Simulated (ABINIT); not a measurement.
# BP (P6_3mc): G0W0 with ABINIT, start to end

Wanted: ground state, empty states, screening and self-energy for BP (P6_3mc).

Main program and level: ABINIT 10.8.3; LDA and many-body steps on it, plane waves.

This is a report of a sequence of runs, with most program output left out.

### Step 1. Set-up

Symmetry: P6_3mc, No. 186, hexagonal system. Conventional cell: a = 3.188 Å, b = 3.188 Å, c = 5.290 Å, α = 90.00°, β = 90.00°, γ = 120.00°. B has 4 P at 1.96 to 1.98 Å nearest. Nearest to P lie 4 B at 1.96 to 1.98 Å. Farther neighbours are not listed.

The cell and positions are those that the Materials Project relaxed with its own functionals (PBE, PBE+U or r2SCAN), kept fixed. This is not the form that BP usually takes at ambient conditions.

### Step 2. Ground state

This step: ABINIT 10.8.3; DFT, LDA, plane waves, norm-conserving pseudopotentials.

The ground-state density comes first.

The input, run.abi:

```
acell 3*1.0 Angstrom
rprim 
  3.188315636131 0.000000000018 0.000000000000
  -1.594157818081 2.761162336164 0.000000000000
  0.000000000000 0.000000000000 5.290073530000
ntypat 2
znucl 5 15
natom 4
typat 1 1 2 2
xred 
  0.666666666667 0.333333333333 0.500407340000
  0.333333333333 0.666666666667 0.000407340000
  0.666666666667 0.333333333333 0.874592660000
  0.333333333333 0.666666666667 0.374592660000
pp_dirpath "pseudos"
pseudos "B.upf, P.upf"
ecut 34
ngkpt 6 6 4
nshiftk 1
shiftk 0 0 0
kptopt 1
chksymbreak 0
nband 14
occopt 1
tolvrs 1e-10
nstep 60
prtwf 0
optforces 0
optstress 0
indata_prefix "in"
outdata_prefix "out"
tmpdata_prefix "tmp"
```

Started as:

```bash
$ OMP_NUM_THREADS=1 mpirun -n 4 abinit run.abi > log
```

Elapsed: 6 s, on 4 MPI ranks of Arm Neoverse V2, shared host; peak memory 0.28 GiB; 24 s of CPU time.

Numbers from this step:

```yaml
total_energy: -541.2021 eV
gap: 0.9249 eV
k_of_the_valence_top: 0, 0, 0
k_of_the_conduction_bottom: 0.3333, 0.3333, 0
least_direct_gap: 2.730 eV
```

The gap is indirect, with the least direct gap 1.80 eV higher.

### Step 3. Bands along the symmetry lines

Levels along a band path, at the cheap level, show where the edges lie and whether the meshes to come will hold them.

The input, run.abi:

```
acell 3*1.0 Angstrom
rprim 
  3.188315636131 0.000000000018 0.000000000000
  -1.594157818081 2.761162336164 0.000000000000
  0.000000000000 0.000000000000 5.290073530000
ntypat 2
znucl 5 15
natom 4
typat 1 1 2 2
xred 
  0.666666666667 0.333333333333 0.500407340000
  0.333333333333 0.666666666667 0.000407340000
  0.666666666667 0.333333333333 0.874592660000
  0.333333333333 0.666666666667 0.374592660000
pp_dirpath "pseudos"
pseudos "B.upf, P.upf"
ecut 34
iscf -2
irdden 1
kptopt 0
nkpt 75
kpt 
  0.00000000 0.00000000 0.00000000
  0.06250000 0.00000000 0.00000000
  0.12500000 0.00000000 0.00000000
  0.18750000 0.00000000 0.00000000
  0.25000000 0.00000000 0.00000000
  0.31250000 0.00000000 0.00000000
  0.37500000 0.00000000 0.00000000
  0.43750000 0.00000000 0.00000000
  0.50000000 0.00000000 0.00000000
  0.47916667 0.04166667 0.00000000
  0.45833333 0.08333333 0.00000000
  0.43750000 0.12500000 0.00000000
  0.41666666 0.16666666 0.00000000
  0.39583333 0.20833333 0.00000000
  0.37500000 0.25000000 0.00000000
  0.35416666 0.29166666 0.00000000
  0.33333333 0.33333333 0.00000000
  0.29166666 0.29166666 0.00000000
  0.25000000 0.25000000 0.00000000
  0.20833333 0.20833333 0.00000000
  0.16666666 0.16666666 0.00000000
  0.12500000 0.12500000 0.00000000
  0.08333333 0.08333333 0.00000000
  0.04166667 0.04166667 0.00000000
  0.00000000 0.00000000 0.00000000
  0.00000000 0.00000000 0.06250000
  0.00000000 0.00000000 0.12500000
  0.00000000 0.00000000 0.18750000
  0.00000000 0.00000000 0.25000000
  0.00000000 0.00000000 0.31250000
  0.00000000 0.00000000 0.37500000
  0.00000000 0.00000000 0.43750000
  0.00000000 0.00000000 0.50000000
  0.06250000 0.00000000 0.50000000
  0.12500000 0.00000000 0.50000000
  0.18750000 0.00000000 0.50000000
  0.25000000 0.00000000 0.50000000
  0.31250000 0.00000000 0.50000000
  0.37500000 0.00000000 0.50000000
  0.43750000 0.00000000 0.50000000
  0.50000000 0.00000000 0.50000000
  0.47916667 0.04166667 0.50000000
  0.45833333 0.08333333 0.50000000
  0.43750000 0.12500000 0.50000000
  0.41666666 0.16666666 0.50000000
  0.39583333 0.20833333 0.50000000
  0.37500000 0.25000000 0.50000000
  0.35416666 0.29166666 0.50000000
  0.33333333 0.33333333 0.50000000
  0.29166666 0.29166666 0.50000000
  0.25000000 0.25000000 0.50000000
  0.20833333 0.20833333 0.50000000
  0.16666666 0.16666666 0.50000000
  0.12500000 0.12500000 0.50000000
  0.08333333 0.08333333 0.50000000
  0.04166667 0.04166667 0.50000000
  0.00000000 0.00000000 0.50000000
  0.50000000 0.00000000 0.50000000
  0.50000000 0.00000000 0.43750000
  0.50000000 0.00000000 0.37500000
  0.50000000 0.00000000 0.31250000
  0.50000000 0.00000000 0.25000000
  0.50000000 0.00000000 0.18750000
  0.50000000 0.00000000 0.12500000
  0.50000000 0.00000000 0.06250000
  0.50000000 -0.00000000 0.00000000
  0.33333333 0.33333333 0.50000000
  0.33333333 0.33333333 0.43750000
  0.33333333 0.33333333 0.37500000
  0.33333333 0.33333333 0.31250000
  0.33333333 0.33333333 0.25000000
  0.33333333 0.33333333 0.18750000
  0.33333333 0.33333333 0.12500000
  0.33333333 0.33333333 0.06250000
  0.33333333 0.33333333 0.00000000
istwfk *1
nband 15
nbdbuf 2
tolwfr 1e-08
nstep 40
prtwf 0
prtvol 0
indata_prefix "in"
outdata_prefix "out"
tmpdata_prefix "tmp"
```

It took 9.8 s on 4 MPI ranks; peak memory 0.29 GiB.

Numbers from this step:

- gap: 0.9249 eV
- k of the valence top: 0, 0, 0
- k of the conduction bottom: 0.3333, 0.3333, 0
- least direct gap: 2.730 eV

The gap is 0.925 eV, as in the run before at this level.

The electronic bands at the labelled points (eV, zero at the top of the highest filled band; v1 is the highest filled band, c1 the lowest empty one):

```
    point     v4     v3     v2     v1    c1    c2    c3    c4
        Γ  -2.11  -0.44   0.00   0.00  2.73  2.73  3.17  3.21
  halfway  -3.52  -3.48  -1.87  -1.25  1.88  3.98  4.36  5.23
        M  -6.41  -4.34  -4.25  -2.06  1.13  3.70  4.45  4.66
  halfway  -6.44  -5.60  -4.34  -3.50  1.91  3.56  6.00  6.71
        K  -7.30  -5.02  -5.02  -4.81  0.92  7.27  7.27  7.59
  halfway  -4.80  -3.82  -2.25  -2.10  3.06  3.73  4.53  5.26
        Γ  -2.11  -0.44   0.00   0.00  2.73  2.73  3.17  3.21
  halfway  -1.89  -1.89  -0.47  -0.47  3.18  3.18  3.35  3.73
        A  -1.28  -1.28  -1.28  -1.28  3.67  3.67  4.13  4.13
  halfway  -4.04  -4.04  -2.60  -2.60  2.58  2.58  5.24  5.24
        L  -3.44  -3.44  -3.32  -3.32  2.12  2.12  2.67  2.67
  halfway  -5.17  -5.17  -3.02  -3.02  2.82  2.82  4.35  4.35
        H  -6.50  -6.50  -2.85  -2.85  3.13  3.13  4.78  4.78
  halfway  -3.97  -3.97  -3.63  -3.63  3.77  3.77  4.96  4.96
        A  -1.28  -1.28  -1.28  -1.28  3.67  3.67  4.13  4.13
jump to L  -3.44  -3.44  -3.32  -3.32  2.12  2.12  2.67  2.67
  halfway  -5.13  -4.11  -3.36  -2.56  1.40  2.55  3.57  5.18
        M  -6.41  -4.34  -4.25  -2.06  1.13  3.70  4.45  4.66
jump to H  -6.50  -6.50  -2.85  -2.85  3.13  3.13  4.78  4.78
  halfway  -7.26  -5.45  -3.90  -3.90  2.12  4.71  4.71  7.23
        K  -7.30  -5.02  -5.02  -4.81  0.92  7.27  7.27  7.59
```

### Step 4. Empty states on the mesh, 3×3×2 mesh, 38 bands

The sums over transitions need many empty states on a uniform mesh; this step solves for them.

The input, run.abi:

```
acell 3*1.0 Angstrom
rprim 
  3.188315636131 0.000000000018 0.000000000000
  -1.594157818081 2.761162336164 0.000000000000
  0.000000000000 0.000000000000 5.290073530000
ntypat 2
znucl 5 15
natom 4
typat 1 1 2 2
xred 
  0.666666666667 0.333333333333 0.500407340000
  0.333333333333 0.666666666667 0.000407340000
  0.666666666667 0.333333333333 0.874592660000
  0.333333333333 0.666666666667 0.374592660000
pp_dirpath "pseudos"
pseudos "B.upf, P.upf"
ecut 34
ngkpt 3 3 2
nshiftk 1
shiftk 0 0 0
kptopt 1
chksymbreak 0
iscf -2
irdden 1
istwfk *1
nband 38
nbdbuf 4
tolwfr 1e-09
nstep 60
prtvol 0
indata_prefix "in"
outdata_prefix "out"
tmpdata_prefix "tmp"
```

Run time: 4.9 s. Hardware: 4 MPI ranks; peak memory 0.25 GiB; 19 s of CPU time.

This step gave:

```
gap                                                           : 0.9249 eV
k of the valence top                                          : 0, 0, 0
k of the conduction bottom                                    : 0.3333, 0.3333, 0
least direct gap                                              : 2.730 eV
k points computed                                             : 6
lowest point of the top converged band, above the valence top : 26.14 eV
```

On this mesh the gap is 0.925 eV.

### Step 5. Screening, 3×3×2 mesh, 34 bands, screening to 87.1 eV

The RPA dielectric matrix is built and inverted for each q.

This step: RPA screening on LDA, plane waves, norm-conserving pseudopotentials.

Edit run.abi of step 4 so:

```diff
@@ -22,10 +22,11 @@
 chksymbreak 0
-iscf -2
-irdden 1
 istwfk *1
-nband 38
-nbdbuf 4
-tolwfr 1e-09
-nstep 60
-prtvol 0
+occopt 1
+irdwfk 1
+optdriver 3
+nband 34
+ecuteps 3.2
+inclvkb 2
+awtr 1
+symchi 1
 indata_prefix "in"
```

Wall time 2.8 s (4 MPI ranks); peak memory 0.1 GiB; 11 s of CPU time.

Numbers from this step:

| Quantity | Value |
| --- | --- |
| ε∞ with local fields, on this mesh, along the program's q direction | 12.95 |
| the same without local fields | 14.28 |
| plasma frequency | 21.77 eV |
| plane waves in the screening matrix | 99 |

Local fields lower ε∞ by 9 %. On a Γ-centred mesh this coarse the value itself is usually too large, while a short band sum pulls it down.

### Step 6. Self-energy, 3×3×2 mesh, 34 bands, screening to 87.1 eV

The self-energy is evaluated for the states that the input lists, and the levels follow from it, in one-shot runs by the linearised quasiparticle equation.

This step: G0W0 on LDA, plane waves, norm-conserving pseudopotentials.

Edit run.abi of step 5 so:

```diff
@@ -25,8 +25,17 @@
 irdwfk 1
-optdriver 3
+optdriver 4
 nband 34
+gwcalctyp 0
+ecutsigx 34
+symsigma 1
+nkptgw 2
+kptgw 
+  0.0000000000 0.0000000000 0.0000000000
+  0.3333333333 0.3333333333 0.0000000000
+bdgw 
+  7 10
+  6 11
 ecuteps 3.2
-inclvkb 2
-awtr 1
-symchi 1
+irdscr 1
+ppmodel 1
 indata_prefix "in"
```

Run time: 2.2 s. Hardware: 4 MPI ranks; peak memory 0.1 GiB; 8.5 s of CPU time.

This step gave:

```
G0W0 gap on the points computed              : 1.584 eV
starting gap on the mesh                     : 0.9249 eV
k of the valence top                         : 0, 0, 0
k of the conduction bottom                   : 0.3333, 0.3333, 0
Z at the valence top                         : 0.801
Z at the conduction bottom                   : 0.821
least direct G0W0 gap on the computed points : 3.553 eV
```

The gap on the mesh goes from 0.92 eV to 1.58 eV, a correction of +0.66 eV.

Limits: finite bands, cutoff and mesh; coarse k mesh. v1 is the top filled band, c1 the lowest empty one. The levels before and after the correction (eV, zero at the valence-band top of each column):

```
           conduction bottom  valence top
Kohn-Sham               0.92         0.00
     G0W0               1.58         0.00
```

```
                           level  energy (eV)
Kohn-Sham                Γ v2-v1        0.000
Kohn-Sham                Γ c1-c2        2.730
Kohn-Sham  (0.333 0.333 0) v3-v2       -5.023
Kohn-Sham     (0.333 0.333 0) v1       -4.813
Kohn-Sham     (0.333 0.333 0) c1        0.925
Kohn-Sham  (0.333 0.333 0) c2-c3        7.272
     G0W0                Γ v2-v1        0.000
     G0W0                Γ c1-c2        3.553
     G0W0  (0.333 0.333 0) v3-v2       -5.285
     G0W0     (0.333 0.333 0) v1       -5.098
     G0W0     (0.333 0.333 0) c1        1.584
     G0W0  (0.333 0.333 0) c2-c3        8.404
```

### Step 7. Where the time went

Times are wall times on 4 MPI ranks of Arm Neoverse V2, shared host, good to a factor of about two.

```
                          step   time  share  memory (GiB)
                  ground state    6 s   23 %          0.28
bands along the symmetry lines  9.8 s   38 %          0.29
      empty states on the mesh  4.9 s   19 %          0.25
                     screening  2.8 s   11 %           0.1
                   self-energy  2.2 s    9 %           0.1
```

### Step 8. Summary of results

| Item | Value |
| --- | --- |
| LDA gap | 0.92 eV, indirect |
| G0W0 gap on the mesh | 1.58 eV |
| GW settings | 3×3×2 mesh, 34 bands, screening to 87.1 eV, Godby-Needs plasmon pole |
| known limits | not at the basis limit; coarse k mesh |

What this shows: G0W0 moves the gap on the mesh from 0.92 eV to 1.58 eV (+0.66 eV), with Z of 0.80 and 0.82 at the edges. Local fields lower the RPA ε∞ on this mesh from 14.28 to 12.95; a Γ-centred mesh this coarse tends to raise both, most where the direct gap is narrow, while a short band sum lowers them. Only 2 of the mesh's irreducible points were corrected, so a valley elsewhere could overtake. The dearest step here is «bands along the symmetry lines». Bands and cutoff are finite, so the gap is not at the basis limit. The miss can reach some tenths of an eV and take either sign; the mesh is an error of its own. In the G0W0 run levels were corrected at 2 k points alone, so a gap called «on the mesh» is the least over those, and an edge elsewhere would be missed. The 3×3×2 mesh is coarse for this cell, which bears on the long-range parts of exchange and screening.

[Paths, hosts, dates, memory and timing lines, banners, echoed tables and standing remarks are left out of the program output.]

[Logs are printed without paths, hosts, clocks, repeated set-up lines and the standing remarks that a program may print on its own settings, such as how far it seeks lower states.]

[Runs of the session that timed out or met a known fault of the program may be left out.]

[Hosts, paths, dates, database ids (printed as entryN), source tags and the programs' standing remarks are cut or masked in the printed files.]

[G0W0 gaps are taken among the corrected bands and points alone; a level outside them can change the order at an edge.]

[Where the unnamed code stands beside ABINIT at settings called matched, ABINIT's density can come from a denser mesh and the files from another edition; pairs whose starting gaps differed by over 0.03 eV were left out, so agreement reads better than it is.]
